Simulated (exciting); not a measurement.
# Tl L₃-edge absorption of TlF, all-electron BSE

How far do the exchange and direct terms reshape the Tl L₃ edge of TlF?

Program: exciting sodium. Level of theory: X-ray absorption, core-level Bethe-Salpeter equation, exchange and statically screened direct term, Tamm-Dancoff, all-electron LAPW+lo LDA. Results are calculated unless marked as measured.

**1. The structure**

Symmetry: I4/mmm, No. 139, tetragonal system. The conventional cell has a = 3.804 Å, b = 3.804 Å, c = 6.120 Å, α = 90.00°, β = 90.00°, γ = 90.00°. Nearest to Tl lie 4 F at 2.69 Å. Nearest to F lie 4 Tl at 2.69 Å. Farther neighbours and most contacts between anions are not listed.

Structure file:

```
Tl F
1.0
    -1.90200    1.90200    3.06000
     1.90200   -1.90200    3.06000
     1.90200    1.90200   -3.06000
Tl F
1 1
Cartesian
  0.0000 0.0000 0.0000
  0.0000 0.0000 3.0600
```

Differences between curves are given as r.m.s. difference over r.m.s. height.

**2. Ground state**

The species files are the program's own, with muffin-tin radii set in the input.

input.xml

```
<input>
  <title>TlF</title>
  <structure speciespath="." autormt="false" epslat="1.0e-5">
    <crystal>
      <basevect>-3.5942590884 3.5942590884 5.7825619403</basevect>
      <basevect>3.5942590884 -3.5942590884 5.7825619403</basevect>
      <basevect>3.5942590884 3.5942590884 -5.7825619403</basevect>
    </crystal>
    <species speciesfile="Tl.xml" rmt="2.300">
      <atom coord="0.0000000000 0.0000000000 0.0000000000"/>
    </species>
    <species speciesfile="F.xml" rmt="2.300">
      <atom coord="0.5000000000 0.5000000000 0.0000000000"/>
    </species>
  </structure>
  <groundstate do="fromscratch" xctype="LDA_PW" ngridk="4 4 5" rgkmax="7" gmaxvr="14" nempty="8" swidth="0.001" maxscl="100" epsengy="1e-5"/>
</input>
```

Run with:

```bash
$ OMP_NUM_THREADS=1 mpirun -n 2 exciting
```

Numbers of over 12 decimals in the logs are rounded to 6 here.

What it wrote:

```text
EXCITING SODIUM started
********************************************************************************
* Ground-state run starting from atomic densities                              *
********************************************************************************
+ Starting initialization                                                      +
[... lattice and species ...]
 Spin treatment                             :    spin-unpolarised
 Number of Bravais lattice symmetries       :      16
[...]
+ Self-consistent loop stopped                                                 +
 STATE.OUT is written
********************************************************************************
* Groundstate module stopped                                                   *
********************************************************************************
 Total time spent (seconds)                 :        20.62
- CAUTION! Warnings have been written in file WARNING.OUT !                    -
| EXCITING SODIUM stopped                                                      =
[key lines of the parts left out:]
Total energy                               :    -20376.92284205
Fermi energy                               :         0.07828089
```

It took 22 s on 2 MPI ranks of Arm Neoverse V1, shared host.

The warnings file holds hints only, no warning.

The mesh shows a gap of 1.91 eV. Core levels (Dirac, from the valence top):

```tsv
atom	level	energy (eV)
Tl	3s1/2	-3621.2
Tl	3p1/2	-3347.3
Tl	3p3/2	-2888.5
Tl	3d3/2	-2435.8
Tl	3d5/2	-2337.7
Tl	4s1/2	-802.9
Tl	4p1/2	-685.0
Tl	4p3/2	-573.1
Tl	4d3/2	-380.6
Tl	4d5/2	-359.7
Tl	4f5/2	-110.7
Tl	4f7/2	-106.1
Tl	5s1/2	-124.8
```

**3. A richer basis for the empty states**

Each species file gets more local orbitals, built from u and its energy derivative at 0.15 Ha and u at 0.9 Ha.

input.xml is that of step 2.

SPECIES.xml, added lines

```
<lo l="L">  <!-- L = 0, 1, 2, and 3 from Cs on -->
  <wf matchingOrder="0" trialEnergy="0.1500" searchE="false"/>
  <wf matchingOrder="1" trialEnergy="0.1500" searchE="false"/>
  <wf matchingOrder="0" trialEnergy="0.9000" searchE="false"/>
</lo>
```

Run with:

```bash
$ OMP_NUM_THREADS=1 mpirun -n 2 exciting
```

What it wrote:

```text
EXCITING SODIUM started
********************************************************************************
* Ground-state run starting from atomic densities                              *
********************************************************************************
+ Starting initialization                                                      +
[... lattice and species ...]
 Spin treatment                             :    spin-unpolarised
 Number of Bravais lattice symmetries       :      16
[...]
+ Self-consistent loop stopped                                                 +
 STATE.OUT is written
********************************************************************************
* Groundstate module stopped                                                   *
********************************************************************************
 Total time spent (seconds)                 :        22.81
- CAUTION! Warnings have been written in file WARNING.OUT !                    -
| EXCITING SODIUM stopped                                                      =
[key lines of the parts left out:]
Total energy                               :    -20376.92330214
Fermi energy                               :         0.07862576
```

It took 24 s on 2 MPI ranks.

Against the first ground state the total energy moves by -6 meV an atom and the gap by -0.01 eV.

**4. Screening, kernels and BSE for Tl atom 1**

The absorber has 4 F at 2.69 Å and 2 F at 3.06 Å (distorted octahedral, site symmetry 4/mmm).

Edit input.xml of step 3 so:

```diff
@@ -15,3 +15,19 @@
   </structure>
-  <groundstate do="fromscratch" xctype="LDA_PW" ngridk="4 4 5" rgkmax="7" gmaxvr="14" nempty="8" swidth="0.001" maxscl="100" epsengy="1e-5"/>
+  <groundstate do="skip" xctype="LDA_PW" ngridk="4 4 5" rgkmax="7" gmaxvr="14" nempty="8" swidth="0.001" maxscl="100" epsengy="1e-5"/>
+  <xs xstype="BSE" ngridk="4 4 5" ngridq="4 4 5" vkloff="0.097 0.273 0.493" rgkmax="7" nempty="22" gqmax="3" lmaxapwwf="5" lmaxemat="3" broad="0.10400" tevout="true">
+    <energywindow intv="459.798 461.415" points="439"/>
+    <screening screentype="full" nempty="39"/>
+    <BSE xas="true" xasspecies="1" xasatom="1" xasedge="L3" bsetype="singlet" nstlxas="1 18"/>
+    <qpointset>
+      <qpoint>0 0 0</qpoint>
+    </qpointset>
+    <plan>
+      <doonly task="xsgeneigvec"/>
+      <doonly task="writepmatxs"/>
+      <doonly task="scrgeneigvec"/>
+      <doonly task="scrwritepmat"/>
+      <doonly task="screen"/>
+      <doonly task="scrcoulint"/>
+    </plan>
+  </xs>
 </input>
```

input.xml for the exchange start (cutoff and plan only)

```
  gqmax="2"
  <plan>
    <doonly task="exccoulint"/>
  </plan>
```

input.xml for the last start (plan only)

```
  <plan>
    <doonly task="bse"/>
  </plan>
```

Run with:

```bash
$ OMP_NUM_THREADS=1 mpirun -n 2 exciting
$ OMP_NUM_THREADS=1 mpirun -n 2 exciting
$ OMP_NUM_THREADS=2 exciting
```

What it wrote:

```text
| EXCITING SODIUM started for task xsgeneigvec ( 301)                          =
One-shot GS runs for BSE calculations
One-shot GS runs for k+qmt/2 grids
Info(xsgeneigvec): Generating eigenvectors for Q-point      1
Info(xsgeneigvec): Generation of eigenvectors finished
| EXCITING SODIUM started for task writepmatxs ( 320)                          =
Info(writepmatxs): Momentum matrix elements finished
| EXCITING SODIUM started for task scrgeneigvec ( 401)                         =
One-shot GS runs for BSE calculations
One-shot GS runs for k+qmt/2 grids
[...]
Info(setup_bse_block): Setting up RR part of hamiltonian
Info(setup_bse_block): Singlet spin state
Info(bse): Diagonalizing RR Hamiltonian (TDA)
Info(bse): Invoking Lapack routine ZHEEVR
      5760 eigen solutions found in the interval:
         i1=       1 i2=    5760
Info(bse): Writing excition energies and oscillator strengths to text file.
Info(makespectrum_dist): Making spectrum using formula for coupling with time reversed AR basis.
Info(makespectrum_dist): Using formalism for vanishing momentum transfer.
Info(writederived): Writing quantities derived from the macroscopic dielectric function.
Info(bselauncher): Spectrum finished for iqmt=  1
Info(bselauncher): All done for BSE type singlet
```

Wall time 25 min (2 MPI ranks).

Wall time by task: xsgeneigvec 5.9 s, writepmatxs 17 s, scrgeneigvec 3.1 s, scrwritepmat 2.5 s, screen 4.8 min, scrcoulint 7.1 min, exccoulint 9.5 min, bse 2.9 min.

The Tl L₃ spectrum of Tl atom 1 (energy from the Kohn–Sham onset, core level to the lowest empty state found on the meshes used, 12523.74 eV; the ground-state mesh sets it, and the shifted mesh has its lowest transition 0.17 eV above it; Im ε scaled to the maximum of the singlet run; cut below the end of the band set):

```tsv
E (eV)	isotropic	ε ⊥ c	ε ∥ c
-12.0	0.03	0.03	0.03
-11.5	0.04	0.04	0.04
-11.0	0.04	0.04	0.04
-10.5	0.04	0.04	0.04
-10.0	0.04	0.04	0.04
-9.5	0.04	0.04	0.04
-9.0	0.05	0.05	0.05
-8.5	0.05	0.05	0.05
-8.0	0.05	0.05	0.05
-7.5	0.05	0.05	0.05
-7.0	0.06	0.06	0.06
-6.5	0.06	0.06	0.06
-6.0	0.07	0.07	0.07
-5.5	0.07	0.07	0.07
-5.0	0.08	0.08	0.08
-4.5	0.08	0.08	0.08
-4.0	0.09	0.09	0.09
-3.5	0.10	0.10	0.10
-3.0	0.11	0.11	0.11
-2.5	0.12	0.12	0.12
-2.0	0.13	0.13	0.13
-1.5	0.15	0.15	0.15
-1.0	0.16	0.16	0.17
-0.5	0.18	0.18	0.19
0.0	0.21	0.21	0.21
0.5	0.23	0.23	0.23
1.0	0.26	0.26	0.26
1.5	0.28	0.28	0.29
2.0	0.31	0.31	0.31
2.5	0.34	0.34	0.34
3.0	0.37	0.36	0.37
3.5	0.40	0.39	0.40
4.0	0.43	0.42	0.44
4.5	0.46	0.46	0.47
5.0	0.50	0.50	0.52
5.5	0.55	0.54	0.57
6.0	0.60	0.59	0.62
6.5	0.66	0.65	0.68
7.0	0.72	0.71	0.73
7.5	0.78	0.77	0.79
8.0	0.84	0.83	0.84
8.5	0.89	0.89	0.88
9.0	0.93	0.93	0.92
9.5	0.96	0.97	0.95
10.0	0.99	1.00	0.97
10.5	1.00	1.01	0.98
11.0	1.00	1.01	0.98
11.5	0.99	1.00	0.96
12.0	0.97	0.98	0.94
12.5	0.94	0.95	0.91
13.0	0.91	0.92	0.88
13.5	0.88	0.89	0.85
14.0	0.84	0.86	0.81
14.5	0.81	0.83	0.78
15.0	0.78	0.80	0.75
15.5	0.75	0.77	0.73
16.0	0.73	0.75	0.71
16.5	0.72	0.73	0.69
17.0	0.71	0.72	0.68
17.5	0.71	0.72	0.68
18.0	0.72	0.73	0.69
18.5	0.73	0.74	0.70
19.0	0.74	0.75	0.71
19.5	0.75	0.76	0.72
20.0	0.75	0.76	0.72
```

Maxima (height): 10.8 eV (1.00).

The Hamiltonian has 5760 rows. The lowest groups of eigenvalues and the brightest ones, on the scale above (the program counts from the shifted mesh's onset, 0.17 eV higher). Core spinors bring spin-forbidden partners, so dark means forbidden by spin or by symmetry, and the shifted mesh splits states that symmetry would keep together:

```tsv
energy (eV)	states within 10 meV	relative strength
-0.969	4	3.9e-4
-0.573	8	0.0012
-0.249	4	0.0028
-0.078	4	0.014
0.068	4	0.013
0.130	4	0.0061
0.534	4	0.064
6.600	4	0.73
8.164	4	0.99
8.200	4	0.87
8.575	4	0.80
10.001	4	1.00
10.264	4	0.81
10.571	4	0.82
```

**5. Independent particles**

Edit input.xml of step 4 so:

```diff
@@ -19,3 +19,3 @@
     <screening screentype="full" nempty="39"/>
-    <BSE xas="true" xasspecies="1" xasatom="1" xasedge="L3" bsetype="singlet" nstlxas="1 18"/>
+    <BSE xas="true" xasspecies="1" xasatom="1" xasedge="L3" bsetype="IP" nstlxas="1 18"/>
     <qpointset>
@@ -24,8 +24,3 @@
     <plan>
-      <doonly task="xsgeneigvec"/>
-      <doonly task="writepmatxs"/>
-      <doonly task="scrgeneigvec"/>
-      <doonly task="scrwritepmat"/>
-      <doonly task="screen"/>
-      <doonly task="scrcoulint"/>
+      <doonly task="bse"/>
     </plan>
```

Run with:

```bash
$ OMP_NUM_THREADS=2 exciting
```

What it wrote:

```text
| EXCITING SODIUM started for task bse ( 445)                                  =
Info(bselauncher): Init time:    1.336258
Info(bselauncher): Setting up and diagonalizing BSE Hamiltonian.
Info(bselauncher): Using momentum transfer vectors from list :   1 to  1
Info(bselauncher): Distributing qmt-points over   1 processes.
Info(bselauncher): BSE type: IP
Info(bselauncher): Momentum transfer list index: iqmt=  1
Info(bselauncher): Momentum transfer: vqmtl=   0.000   0.000   0.000
Info(bse): Inspecting occupations...
Info(setranges_modxs): Number of non-reduced k-points:       80
[...]
highest unoccupied state:  31
  Opening gap with a scissor of:      0.000/H      0.000/eV
Info(select_transitions): Number of participating transitions:    5760
Info(bse): Selecting transitions...
Info(bse):bsegap (eV): 12523.914369
Info(bse): IP requested, nothing much to do
Info(bse): Writing excition energies and oscillator strengths to text file.
Info(makespectrum_dist): Making spectrum using formula for coupling with time reversed AR basis.
Info(makespectrum_dist): Using formalism for vanishing momentum transfer.
Info(writederived): Writing quantities derived from the macroscopic dielectric function.
Info(bselauncher): Spectrum finished for iqmt=  1
Info(bselauncher): All done for BSE type IP
```

Wall time 3 s (2 threads).

Maxima (height): 14.3 eV (0.87); the curve is highest at the end of the window. The spectrum differs from the singlet run by 30 % r.m.s. Moving the earlier curve by +3.9 eV leaves 10 %. The highest maximum lies at 14.3 eV (0.87), against 10.8 eV (1.00).

**6. Exchange alone**

Edit input.xml of step 5 so:

```diff
@@ -19,3 +19,3 @@
     <screening screentype="full" nempty="39"/>
-    <BSE xas="true" xasspecies="1" xasatom="1" xasedge="L3" bsetype="IP" nstlxas="1 18"/>
+    <BSE xas="true" xasspecies="1" xasatom="1" xasedge="L3" bsetype="RPA" nstlxas="1 18"/>
     <qpointset>
```

Run with:

```bash
$ OMP_NUM_THREADS=2 exciting
```

What it wrote:

```text
| EXCITING SODIUM started for task bse ( 445)                                  =
Info(bselauncher): Init time:    1.337807
Info(bselauncher): Setting up and diagonalizing BSE Hamiltonian.
Info(bselauncher): Using momentum transfer vectors from list :   1 to  1
Info(bselauncher): Distributing qmt-points over   1 processes.
Info(bselauncher): BSE type: RPA
Info(bselauncher): Momentum transfer list index: iqmt=  1
Info(bselauncher): Momentum transfer: vqmtl=   0.000   0.000   0.000
Info(bse): Inspecting occupations...
Info(setranges_modxs): Number of non-reduced k-points:       80
[...]
Info(setup_bse_block): Setting up RR part of hamiltonian
Info(setup_bse_block): Using RPA approximation
Info(bse): Diagonalizing RR Hamiltonian (TDA)
Info(bse): Invoking Lapack routine ZHEEVR
      5760 eigen solutions found in the interval:
         i1=       1 i2=    5760
Info(bse): Writing excition energies and oscillator strengths to text file.
Info(makespectrum_dist): Making spectrum using formula for coupling with time reversed AR basis.
Info(makespectrum_dist): Using formalism for vanishing momentum transfer.
Info(writederived): Writing quantities derived from the macroscopic dielectric function.
Info(bselauncher): Spectrum finished for iqmt=  1
Info(bselauncher): All done for BSE type RPA
```

The job ended after 2.6 min (2 threads).

Maxima (height): 14.3 eV (0.87); the curve is highest at the end of the window. The spectrum is that of the independent-particle run within 1 %.

**7. Coarser mesh**

Changed against the first singlet run: k mesh from 4×4×5 to 2×2×3.

Edit input.xml of step 6 so:

```diff
@@ -16,6 +16,6 @@
   <groundstate do="skip" xctype="LDA_PW" ngridk="4 4 5" rgkmax="7" gmaxvr="14" nempty="8" swidth="0.001" maxscl="100" epsengy="1e-5"/>
-  <xs xstype="BSE" ngridk="4 4 5" ngridq="4 4 5" vkloff="0.097 0.273 0.493" rgkmax="7" nempty="22" gqmax="3" lmaxapwwf="5" lmaxemat="3" broad="0.10400" tevout="true">
+  <xs xstype="BSE" ngridk="2 2 3" ngridq="2 2 3" vkloff="0.097 0.273 0.493" rgkmax="7" nempty="22" gqmax="3" lmaxapwwf="5" lmaxemat="3" broad="0.10400" tevout="true">
     <energywindow intv="459.798 461.415" points="439"/>
     <screening screentype="full" nempty="39"/>
-    <BSE xas="true" xasspecies="1" xasatom="1" xasedge="L3" bsetype="RPA" nstlxas="1 18"/>
+    <BSE xas="true" xasspecies="1" xasatom="1" xasedge="L3" bsetype="singlet" nstlxas="1 18"/>
     <qpointset>
@@ -24,3 +24,8 @@
     <plan>
-      <doonly task="bse"/>
+      <doonly task="xsgeneigvec"/>
+      <doonly task="writepmatxs"/>
+      <doonly task="scrgeneigvec"/>
+      <doonly task="scrwritepmat"/>
+      <doonly task="screen"/>
+      <doonly task="scrcoulint"/>
     </plan>
```

input.xml for the exchange start (cutoff and plan only)

```
  gqmax="2"
  <plan>
    <doonly task="exccoulint"/>
  </plan>
```

input.xml for the last start (plan only)

```
  <plan>
    <doonly task="bse"/>
  </plan>
```

Run with:

```bash
$ OMP_NUM_THREADS=1 mpirun -n 2 exciting
$ OMP_NUM_THREADS=1 mpirun -n 2 exciting
$ OMP_NUM_THREADS=2 exciting
```

What it wrote:

```text
| EXCITING SODIUM started for task xsgeneigvec ( 301)                          =
One-shot GS runs for BSE calculations
One-shot GS runs for k+qmt/2 grids
Info(xsgeneigvec): Generating eigenvectors for Q-point      1
Info(xsgeneigvec): Generation of eigenvectors finished
| EXCITING SODIUM started for task writepmatxs ( 320)                          =
Info(writepmatxs): Momentum matrix elements finished
| EXCITING SODIUM started for task scrgeneigvec ( 401)                         =
One-shot GS runs for BSE calculations
One-shot GS runs for k+qmt/2 grids
[...]
Info(setup_bse_block): Setting up RR part of hamiltonian
Info(setup_bse_block): Singlet spin state
Info(bse): Diagonalizing RR Hamiltonian (TDA)
Info(bse): Invoking Lapack routine ZHEEVR
       864 eigen solutions found in the interval:
         i1=       1 i2=     864
Info(bse): Writing excition energies and oscillator strengths to text file.
Info(makespectrum_dist): Making spectrum using formula for coupling with time reversed AR basis.
Info(makespectrum_dist): Using formalism for vanishing momentum transfer.
Info(writederived): Writing quantities derived from the macroscopic dielectric function.
Info(bselauncher): Spectrum finished for iqmt=  1
Info(bselauncher): All done for BSE type singlet
```

It took 2.3 min on 2 MPI ranks.

These settings are cheaper. The spectrum differs from the singlet run by 3 % r.m.s. The first bright state moves from 0.53 to 1.74 eV. The lowest bare transition of this run lies at 0.59 eV, against 0.17. A coarse mesh samples few band energies, and it inflates the long-range part of the attraction.

```tsv
E (eV)	first run	this run
-11.0	0.04	0.04
-10.0	0.04	0.04
-9.0	0.05	0.04
-8.0	0.05	0.05
-7.0	0.06	0.06
-6.0	0.07	0.06
-5.0	0.08	0.07
-4.0	0.09	0.09
-3.0	0.11	0.10
-2.0	0.13	0.12
-1.0	0.16	0.15
0.0	0.21	0.19
1.0	0.26	0.24
2.0	0.31	0.30
3.0	0.37	0.36
4.0	0.43	0.42
5.0	0.50	0.49
6.0	0.60	0.59
7.0	0.72	0.70
8.0	0.84	0.81
9.0	0.93	0.91
10.0	0.99	0.98
11.0	1.00	0.98
12.0	0.97	0.95
13.0	0.91	0.90
14.0	0.84	0.85
15.0	0.78	0.80
16.0	0.73	0.77
17.0	0.71	0.76
18.0	0.72	0.76
19.0	0.74	0.77
20.0	0.75	0.76
```

**8. From independent particles to the full kernel**

```tsv
level	curve passes 0.15 (eV)	highest maximum (eV)	its height
IP	1.5	14.3	0.87
RPA	1.5	14.3	0.87
singlet	-1.4	10.8	1.00
```

```tsv
E (eV)	IP	RPA	singlet
-12.0	0.03	0.03	0.03
-11.0	0.03	0.03	0.04
-10.0	0.03	0.03	0.04
-9.0	0.03	0.03	0.05
-8.0	0.04	0.04	0.05
-7.0	0.04	0.04	0.06
-6.0	0.04	0.04	0.07
-5.0	0.05	0.05	0.08
-4.0	0.06	0.06	0.09
-3.0	0.07	0.07	0.11
-2.0	0.08	0.08	0.13
-1.0	0.09	0.09	0.16
0.0	0.11	0.11	0.21
1.0	0.14	0.14	0.26
2.0	0.16	0.16	0.31
3.0	0.19	0.19	0.37
4.0	0.23	0.23	0.43
5.0	0.26	0.26	0.50
6.0	0.30	0.30	0.60
7.0	0.36	0.36	0.72
8.0	0.44	0.44	0.84
9.0	0.53	0.53	0.93
10.0	0.63	0.63	0.99
11.0	0.72	0.72	1.00
12.0	0.80	0.80	0.97
13.0	0.85	0.85	0.91
14.0	0.87	0.87	0.84
15.0	0.87	0.87	0.78
16.0	0.85	0.85	0.73
17.0	0.82	0.82	0.71
18.0	0.80	0.80	0.72
19.0	0.82	0.82	0.74
20.0	0.86	0.86	0.75
```

**9. Outcome**

```yaml
absorber_and_edge: Tl L₃, atom 1
surroundings: 4 F at 2.69 Å and 2 F at 3.06 Å (distorted octahedral, site symmetry 4/mmm)
first_bright_state: 0.53 eV from the Kohn–Sham onset, on this mesh
highest_maximum: 10.8 eV
cost_of_the_bse_run: 25 min on 2 MPI ranks of Arm Neoverse V1, shared host; the last task ran on as many threads
```

**Reading.** Is a core exciton bound? No bright one: the first bright state (over 5 % of the brightest) lies at 0.53 eV from the Kohn–Sham onset and at 0.36 eV from the lowest bare transition of its own mesh; weaker or dark states reach down to -0.97 eV. Exchange alone changes the independent-particle spectrum by 0.0 % r.m.s. With 80 k points the binding energies are rough, and fine structure above the first lines is partly noise of the mesh. The kernel cutoff is low for a compact core orbital, so the effect of exchange is a lower bound. The zero comes from the unshifted 4×4×5 ground-state mesh; it is exact only where the band minimum lies on that mesh. The conduction states carry no spin here, so the exchange coupling to the spinor core hole is only partly held. This core level is treated alone, with no coupling to its spin–orbit partner. The Kohn–Sham onset, 12524 eV, is no photon energy (tabulated edge of the element: 12658 eV): the scale needs a rigid shift. Bands and screening come from semilocal DFT, whose small gap overscreens. Vibrations and energy-dependent lifetimes are left out. The structure is a published determination, not relaxed.

[Banner, clock and machine lines of the logs are left out without a mark of their own.]

[Logs are printed without paths, hosts, clocks, repeated set-up lines and the standing remarks that a program may print on its own settings, such as how far it seeks lower states.]

[Hosts, paths, dates, database ids (printed as entryN), source tags and the programs' standing remarks are cut or masked in the printed files.]
